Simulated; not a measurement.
# Charge trapping in a frame of liquid LiBr from 930 K (136 atoms): runs compared

Does an extra electron or hole in a frame of liquid LiBr from 930 K (136 atoms) stay spread out, or do the atoms trap it?

Computed with an electronic-structure code: Kohn-Sham DFT, RPBE, PAW (set soft_2), plane waves.

**1. The cell as built**

The cell holds 136 atoms: 68 Li and 68 Br. Its edges and angles: a = 15.857 Å, b = 15.857 Å, c = 15.857 Å, α = 90.0°, β = 90.0°, γ = 90.0°. 136 atoms (68 Li, 68 Br) placed at random at 2.46 g/cm³, melted at 1800 K for 10 ps at fixed volume with the Lennard-Jones and Coulomb ion parameters for SPC/E (Joung and Cheatham, J. Phys. Chem. B 112, 9020 (2008)), full charges. Snapshot at the end of a hold of 20 ps at 930 K and fixed volume. The density is the measured one of the melt at 930 K (2.4594 g/cm³).

What the set-up can't give: The network of bonds at the start is that of the classical potential that made the cell, and needn't be the one that DFT or experiment would give. The ion parameters were fitted for water, not for melts, so the starting structure of this cell may lie well off the real melt's. Only the Γ point is sampled, in a cell whose shortest periodic width is 16 Å. The liquid is relaxed first, so the results are those of a frozen frame at zero temperature.

**2. The reference run**

The reference is a single point at the end of the relaxation.

The charged cells start from the geometry of this run, on a uniform background, with spin and a narrow Fermi–Dirac smearing.

Its input, with most atom lines left out:

```yaml
crystal:
  lattice:
    - [15.8571, 0.0, 0.0]
    - [0.0, 15.8571, 0.0]
    - [0.0, 0.0, 15.8571]
  atoms:
    - { symbol: Li, position: [0.55252, 0.82402, 0.44959] }
    - { symbol: Li, position: [0.82201, 0.19224, 0.63566] }
    - { symbol: Li, position: [0.0215, 0.56677, 0.12179] }
    - { symbol: Li, position: [0.02061, 0.03232, 0.31311] }
    - { symbol: Li, position: [0.34364, 0.15918, 0.6253] }
    - { symbol: Li, position: [0.40187, 0.74669, 0.86509] }
    - { symbol: Li, position: [0.17502, 0.93633, 0.80615] }
    [... atom lines 8 to 136 left out ...]
kpoints:
  mp_grid: { grid: [1, 1, 1] }
hamiltonian:
  xc: rpbe
scf:
  occupations: { method: fermi_dirac, width: 0.025 }
output:
  forces: true
  stress: true
  populations: true
  dos:
    method: { smearing: { sigma: 0.1 } }
    de: 0.1
    projected: { site_lists: { Br: [Br], Li: [Li] } }
  eigenvalues: true
  write_density: true
  write_potential: true
  volumetric_format: npy
  elf: true
```

| Item | Value |
| --- | --- |
| free energy per atom | -1498.9651 eV/atom |
| r.m.s. force component | 0.00466 eV/Å |
| pressure | 0.2046 GPa |

Filled and empty levels are parted by 4.32 eV (at Γ alone); a semilocal functional tends to put such gaps too low. In a disordered cell it changes from sample to sample and from frame to frame.

**3. The runs**

Each row is one run, on 4 threads of Intel Xeon Platinum 8559C (Emerald Rapids), shared host. The free energy is the program's total, comparable only between runs with the same functional, potentials and atoms; between charge states it hangs on the program's zero of potential.

| run | atoms | outcome | ionic steps, all passes | free energy (eV) | time | host memory (GiB) |
| --- | --- | --- | --- | --- | --- | --- |
| Single point at the start | 136 | converged | - | -203848.729 | 29 s | 4.7 |
| Relaxation | 136 | converged | 33 | -203859.259 | 8.6 min | 4.7 |
| Single point at the relaxed geometry | 136 | converged | - | -203859.259 | 46 s | 4.8 |
| An extra electron, atoms held | 136 | converged | - | -203855.084 | 2.3 min | 8.4 |
| An extra electron, atoms relaxed | 136 | converged | 2 | -203855.084 | 1.9 min | 8.2 |
| An extra electron, levels at the relaxed geometry | 136 | converged | - | -203855.084 | 2.1 min | 8.4 |
| Neutral at the geometry of the electron | 136 | converged | - | -203859.259 | 35 s | 4.8 |
| An extra hole, atoms held | 136 | converged | - | -203858.929 | 3.3 min | 8.6 |
| An extra hole, atoms relaxed | 136 | converged | 7 | -203859.094 | 7.8 min | 8.4 |
| An extra hole, levels at the relaxed geometry | 136 | converged | - | -203859.094 | 2.3 min | 8.6 |
| Neutral at the geometry of the hole | 136 | converged | - | -203858.985 | 35 s | 4.8 |

In some runs the program notes that the exchange-correlation potential is rough where the density is thin and starting moments were not kept.

The surroundings of Br88, which holds the most spin of the extra hole after relaxation, nearest first, numbered as they follow in the input and with coordinates relative to it.

| atom | x | y | z | distance (Å) | Löwdin charge (e) | moment (μB) |
| --- | --- | --- | --- | --- | --- | --- |
| Br88 | 0.00 | 0.00 | 0.00 | 0.00 | -0.42 | 0.19 |
| Li24 | 1.29 | -2.14 | -0.51 | 2.55 | 0.64 | 0.00 |
| Li48 | -2.07 | 1.52 | -0.16 | 2.58 | 0.66 | 0.00 |
| Li32 | -0.50 | 0.48 | 2.52 | 2.62 | 0.65 | 0.00 |
| Br133 | 2.05 | 1.38 | 2.25 | 3.34 | -0.47 | 0.14 |
| Br104 | -0.98 | 3.41 | -1.41 | 3.82 | -0.59 | 0.01 |
| Br102 | -3.75 | -0.30 | -0.89 | 3.86 | -0.58 | 0.01 |
| Br101 | -0.56 | -3.46 | -1.74 | 3.91 | -0.58 | 0.02 |

**4. Energies and spread of the extra charge**

Energies are differences within one cell and functional; the shift is the gain plus the neutral cell's energy at the new geometry, that is how much cheaper the vertical process becomes there. The spread is the participation number of the site moments (1/Σw², over the spin inside atomic spheres), with the atom that holds the largest share and the spin that the spheres hold in all.

```csv
carrier,"charged less neutral, atoms held (eV)",gain on relaxing (eV),"neutral cell at that geometry, less the reference (eV)",shift of the vertical energy (eV),"spread, atoms held","spread, relaxed"
electron,4.175,0.000,0.000,0.000,-,-
hole,0.330,0.164,0.274,0.439,22; Br70 12 % of 0.65 μB,7; Br88 27 % of 0.69 μB
```

**5. What came out**

The extra electron gains 0 eV as the atoms relax: so small a gain shows no trapping at this level. The cell with the electron keeps a moment of only 0.00 μB where one unpaired electron should give 1 μB: the carrier is shared between both spins, which can hide trapping. The extra hole gains 0.16 eV as the atoms relax, and its spin goes from about 22 to 7 atoms: a partial localisation as the atoms move, with the largest share on Br88. The Br88–Li48 distance goes from 2.45 to 2.58 Å. The hole is shared among 3 partly filled levels, as near-degenerate levels under the smearing give, and as self-interaction favours. Adding the two vertical energies gives 4.51 eV, against a gap of 4.32 eV in the neutral cell. The zero of the potential cancels in this sum; the excess isn't taken apart here: charging of a small cell, filling of bands on a coarse mesh and the attraction to the background can all enter.

Caveats: Single energies of charged cells hang on the program's zero of potential. In the spin-polarised runs the search for a state of lower energy was switched off. No distortion was seeded, so a trapped state behind a barrier can't be found. Local and semilocal functionals favour spread-out charges, so trapping can be missed. Charged cells carry a uniform background, with no correction for images.

The DFT runs together took 31 min of wall time.

[Logs are printed without paths, hosts, clocks, repeated set-up lines and the standing remarks that a program may print on its own settings, such as how far it seeks lower states.]

[Hosts, paths, dates, database ids (printed as entryN), source tags and the programs' standing remarks are cut or masked in the printed files.]
